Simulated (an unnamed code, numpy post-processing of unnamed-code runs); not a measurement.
# Seebeck coefficient of p-type Th₃N₄ at 300 K: Pisarenko slope, density-of-states mass and extrapolation to heavy doping

## What is wanted

A Seebeck measurement is a quick way to estimate the hole density of a sample, provided the relation between the two is known. For rhombohedral Th₃N₄ (R-3m) that relation has been computed at a series of dopings, four of which are fitted here. This memo asks what slope and density-of-states mass those four imply, and whether a simple law carries them to 1×10²⁰ and 3×10²⁰ cm⁻³.

The computed values come from the Boltzmann equation with a constant relaxation time, on rigid PBEsol bands without spin-orbit coupling. Dopants are taken as fully ionised and phonon drag is left out. Starting structures of one or more of the runs came from the Crystallography Open Database.

| quantity | symbol | value | unit | origin |
| --- | --- | --- | --- | --- |
| temperature | $T$ | 300 | K | setting of the series |
| first withheld doping | $n_1^*$ | 1.0×10²⁰ | cm⁻³ | setting of the series |
| second withheld doping | $n_2^*$ | 3.0×10²⁰ | cm⁻³ | setting of the series |
| ∣S∣ at the lightest fitted doping, 1×10¹⁸ cm⁻³ | $∣S_0∣$ | 612.8 | µV/K | computed [1] |

[1] Computed: unnamed-code runs, post-processed, DFT PBEsol, scalar-relativistic, plane waves, PAW.

Constants: $k_B$ = 8.6173×10⁻⁵ eV/K; $m_0$ = 9.1094×10⁻³¹ kg; $h$ = 6.6261×10⁻³⁴ J s; $k_B$ = 1.3806×10⁻²³ J/K.

## Model

Let $t$ be the hole energy measured from the band edge into the valence band, in units of $k_BT$, and $\eta$ the Fermi level on the same scale. With $f=1/(e^{t-\eta}+1)$, the Boltzmann equation gives

$$|S|=\frac{k_B}{e}\,\frac{\int_0^\infty \sigma(t)\,(t-\eta)\,(-f')\,dt}{\int_0^\infty \sigma(t)\,(-f')\,dt}.$$

The transport function $\sigma$ is the product of relaxation time, squared velocity and density of states. For a constant relaxation time and a parabolic band it goes as $t\cdot t^{1/2}=t^{3/2}$. Integration by parts gives $\int t^p(-f')\,dt=pF_{p-1}(\eta)$, where $F_j=\int_0^\infty t^j f\,dt$, so that

$$|S|=\frac{k_B}{e}\left[\frac{5}{3}\frac{F_{3/2}(\eta)}{F_{1/2}(\eta)}-\eta\right].$$

The density of states per volume, $4\pi(2m_d/h^2)^{3/2}E^{1/2}$, fixes the doping:

$$n=N\frac{2}{\sqrt\pi}F_{1/2}(\eta),\qquad N=2\left(\frac{2\pi m_dk_BT}{h^2}\right)^{3/2}.$$

Expanding $f$ in powers of $z=e^\eta$ and integrating term by term gives $F_j=\Gamma(j+1)\,(z-z^2/2^{j+1}+\dots)$. To first order $z=n/N$ and the ratio $F_{3/2}/F_{1/2}$ is 3/2, hence

$$|S|=\frac{k_B}{e}\left(\frac52-\ln\frac nN\right).$$

This is the Pisarenko line. Its slope against $\ln n$ is $-k_B/e$ for any band shape, because only the constant 5/2 depends on $\sigma(t)$. The slope therefore tests non-degeneracy, not parabolicity.

To the next order, with $x=n/N$, the density relation $x=z-z^2/\sqrt8$ inverts to $\eta=\ln x+x/\sqrt8$. The first term of $|S|$ becomes $\frac52(1+x/2^{5/2})$, and

$$|S|=\frac{k_B}{e}\left[\frac52-\ln x+cx\right],\qquad c=\frac{5}{2^{7/2}}-\frac1{\sqrt8}=0.0884.$$

## Slope and mass

A least-squares line is drawn through the four points, with $X=\ln(n/10^{18}\ \mathrm{cm^{-3}})$.

Fitted rows, X = ln(n/10¹⁸ cm⁻³); u = X less its mean, w = |S| less its mean; the sums of the last two columns are S_xx and S_xy (computed: unnamed-code runs, post-processed, DFT PBEsol, scalar-relativistic, plane waves, PAW):

| n (cm⁻³) | X | ∣S∣ (µV/K) | u | w | u² | u·w |
| --- | --- | --- | --- | --- | --- | --- |
| 1×10¹⁸ | 0.000 | 612.8 | −1.7007 | 146.55 | 2.8924 | −249.24 |
| 3×10¹⁸ | 1.099 | 518.1 | −0.6017 | 51.85 | 0.3620 | −31.20 |
| 1×10¹⁹ | 2.303 | 414.4 | 0.6023 | −51.85 | 0.3628 | −31.23 |
| 3×10¹⁹ | 3.401 | 319.7 | 1.7003 | −146.55 | 2.8910 | −249.18 |
| sum | 6.803 | 1865.0 |  |  | 6.5082 | −560.85 |
| mean | 1.7007 | 466.25 |  |  |  |  |

$$b=\frac{S_{xy}}{S_{xx}}=\frac{-560.85}{6.5082}=-86.18\ \mathrm{\mu V/K}$$

$$a=\bar Y-b\bar X=466.25+86.18\times1.7007=612.82\ \mathrm{\mu V/K}$$

Residuals of the line, |S| less (intercept + slope × X) (arithmetic):

| X | ∣S∣ | line | residual |
| --- | --- | --- | --- |
| 0.000 | 612.8 | 612.82 | −0.02 |
| 1.099 | 518.1 | 518.11 | −0.01 |
| 2.303 | 414.4 | 414.35 | 0.05 |
| 3.401 | 319.7 | 319.72 | −0.02 |

The root of the summed squared residuals over $4-2$ degrees of freedom is 0.043 µV/K. The universal slope has the size $k_B/e=8.6173\times10^{-5}\ \mathrm{V/K}=86.17\ \mathrm{\mu V/K}$, in agreement with the fit.

The lightest fitted doping, where the limiting law holds best, gives

$$N=10^{18}\exp\left(\frac{612.8}{86.17}-2.5\right)=1.01\times10^{20}\ \mathrm{cm^{-3}}.$$

With $N$ converted to m⁻³ by the factor $10^6$, and $2\pi k_BT=2.602\times10^{-20}$ J,

$$m_d=\frac{h^2}{2\pi k_BT}\left(\frac N2\right)^{2/3}=\frac{(6.6261\times10^{-34})^2}{2.602\times10^{-20}}\left(\frac{1.01\times10^{26}}{2}\right)^{2/3}\mathrm{kg}=2.53\,m_0.$$

The same recipe can be applied to every row; the last digit differs only through the rounding of $N$.

Mass that the same recipe gives from each fitted row (a rise at the heaviest rows holds the degeneracy that the recipe omits) (arithmetic):

| n (cm⁻³) | m_d (m₀) |
| --- | --- |
| 1×10¹⁸ | 2.52 |
| 3×10¹⁸ | 2.52 |
| 1×10¹⁹ | 2.52 |
| 3×10¹⁹ | 2.52 |

The constancy is itself informative. At 3×10¹⁹ cm⁻³ the parabolic degeneracy term should already add about 2 µV/K, far more than the scatter, and raise the mass by about 2 %. Neither is seen.

## Predictions for the heavier dopings

At $n_1^*=1.0\times10^{20}$ cm⁻³ the fitted line gives

$$|S_1|_{\rm line}=612.82-86.18\ln(100)=215.9\ \mathrm{\mu V/K}.$$

With $n_1^*/N=0.9901$, the corrected law gives

$$|S_1|_{\rm corr}=86.17\,(2.5+0.009950+0.08752)=223.8\ \mathrm{\mu V/K}.$$

At $n_2^*=3.0\times10^{20}$ cm⁻³, $x_2=3.0/1.01=2.97$, and

$$|S_2|_{\rm line}=612.82-86.18\ln(300)=121\ \mathrm{\mu V/K},$$

$$|S_2|_{\rm corr}=86.17\,(2.5-1.089+0.0884\times2.97)=144\ \mathrm{\mu V/K}.$$

Since $x_2$ is not small, the expansion needs a check against the full integrals. Solving $(2/\sqrt\pi)F_{1/2}(\eta)=2.97$ by root search, with the integral done by quadrature, gives $\eta_2=2.10$.

Fermi integrals at that η (arithmetic):

| j | F_j(η) |
| --- | --- |
| 1/2 | 2.634 |
| 3/2 | 5.922 |

$$|S_2|_{\rm par}=86.17\left(\frac53\times\frac{5.922}{2.634}-2.10\right)=142\ \mathrm{\mu V/K}$$

Two further computed dopings mark the ends of the range.

Further members of the series, neither fitted nor withheld (lighter or heavier dopings) (computed: unnamed-code runs, post-processed, DFT PBEsol, scalar-relativistic, plane waves, PAW):

| n (cm⁻³) | ∣S∣ (µV/K) |
| --- | --- |
| 1×10¹⁷ | 811.2 |
| 1×10²¹ | 52.4 |

| quantity | this estimate | held against | unit | estimate less reference |
| --- | --- | --- | --- | --- |
| ∣S∣ at 1×10²⁰ cm⁻³, fitted line | 215.9 | 216.3 (a) | µV/K | −0.40 (−0.2 %) |
| the same, with the degeneracy term | 223.8 | 216.3 (a) | µV/K | +7.5 (+3.5 %) |
| ∣S∣ at 3×10²⁰ cm⁻³, fitted line | 121 | 125 (a) | µV/K | −4.0 (−3.2 %) |
| the same, with the degeneracy term | 144 | 125 (a) | µV/K | +19.0 (+15.2 %) |
| the same, parabolic band with the full integrals | 142 | 125 (a) | µV/K | +17.0 (+13.6 %) |
| size of the slope: k_B/e against the fitted one | 86.17 | 86.18 (b) | µV/K | −0.010 (−0.0 %) |
| density-of-states mass, against the value from the integrated density of states at 300 K | 2.53 | 3.85 (c) | m₀ | −1.32 (−34 %) |

(a) Full calculation of the withheld doping, by unnamed-code runs, post-processed, DFT PBEsol, scalar-relativistic, plane waves, PAW.

(b) The fit above.

(c) Full calculation, as in [1].

## What the comparison says

The references are fuller calculations on the same bands, not measurements. Errors of the functional and the missing spin-orbit coupling are common to both sides and cannot explain the misses.

The truncated expansion accounts for only 2 µV/K of the excess at 3×10²⁰ cm⁻³. The other 17 µV/K comes from the parabolic band itself. The mass is also low, by 34 %. If the counted mass is right, the constant in the Pisarenko law must be about 1.9 instead of 5/2: the current is carried, on average, about 0.6 $k_BT$ closer to the band edge than in a parabolic band.

A layered band shows how both signs can arise together. For motion within the layers the density of states is constant and $\sigma\propto t$, so $n=N'F_0$ and $|S|=(k_B/e)(2F_1/F_0-\eta)$. With $x'=n/N'$, the expansion gives $\eta=\ln x'+x'/2$ and $2F_1/F_0=2+x'/2$. The constant is 2, and the first degeneracy terms cancel exactly. Such a cancellation would explain why the straight line succeeds at 1×10²⁰ cm⁻³, where a non-degenerate law has no right to. The full calculation supports a density of states of this kind: at light doping its $|S|$ rises with temperature nearly as $(k_B/e)\ln T$, as in a layered band, and not one and a half times as fast, as in a parabolic one. That the weak dispersion lies along the threefold axis remains a conjecture; the $|S|$ used here is a mean over directions and cannot show it.

The constant of 2 for motion within the layers is also close to the 1.9 that the counted mass demands, so the same picture can account for most of the shortfall in the mass. This is an argument from a model band, not a proof, since the |S| used here also contains the motion across the layers.

## Answer and next steps

The slope is −86.18 µV/K per unit of $\ln n$. The mass of 2.53 $m_0$ is a fitting parameter for the Seebeck coefficient and should not be used to count states. Within this transport model the fitted line serves up to 1×10²⁰ cm⁻³ and is 4 µV/K low at 3×10²⁰ cm⁻³. It should not be carried further, since it reaches zero a little above 10²¹ cm⁻³, while the computed value at 10²¹ cm⁻³ is still 52.4 µV/K. The parabolic correction makes the prediction worse at both dopings.

The conductivity and Seebeck tensors resolved by direction, which are not used here, would test whether the weak dispersion lies along the threefold axis. Hall and Seebeck measurements on the same sample, near 10¹⁹ cm⁻³, would test the intercept of the line, which holds the constant of the law and $\ln N$ together.

## The limiting input

The accuracy is limited by the constant in the Pisarenko law, here called $A$, which holds both band shape and scattering. At fixed $|S|$, $N\propto e^{-A}$ and therefore $m_d\propto e^{-2A/3}$; at fixed $N$, $|S|$ shifts by $(k_B/e)\,\delta A$. In a parabolic band, acoustic-phonon scattering gives $A=2$ and lowers $|S|$ by about 43 µV/K, while ionised impurities give $A=4$ and raise it by about 130 µV/K. For a real sample, this uncertainty far exceeds the scatter of the fit.

Measured cost of this study's runs, whether or not they are used above (unnamed code, PBEsol, Th3N4, 7 atoms, k-mesh 9×9×9, cutoff 420 eV), all on 4 threads of AMD EPYC 9B45 (Zen 5), shared host:

| run | dense mesh | wall time |
| --- | --- | --- |
| relaxation of atoms | – | 13 s |
| SCF, dense-mesh levels and bands, from a saved state | 12×12×12 | 5.2 s |

Each time is that of one step. Some steps read the files of earlier runs, which need not all be listed here.
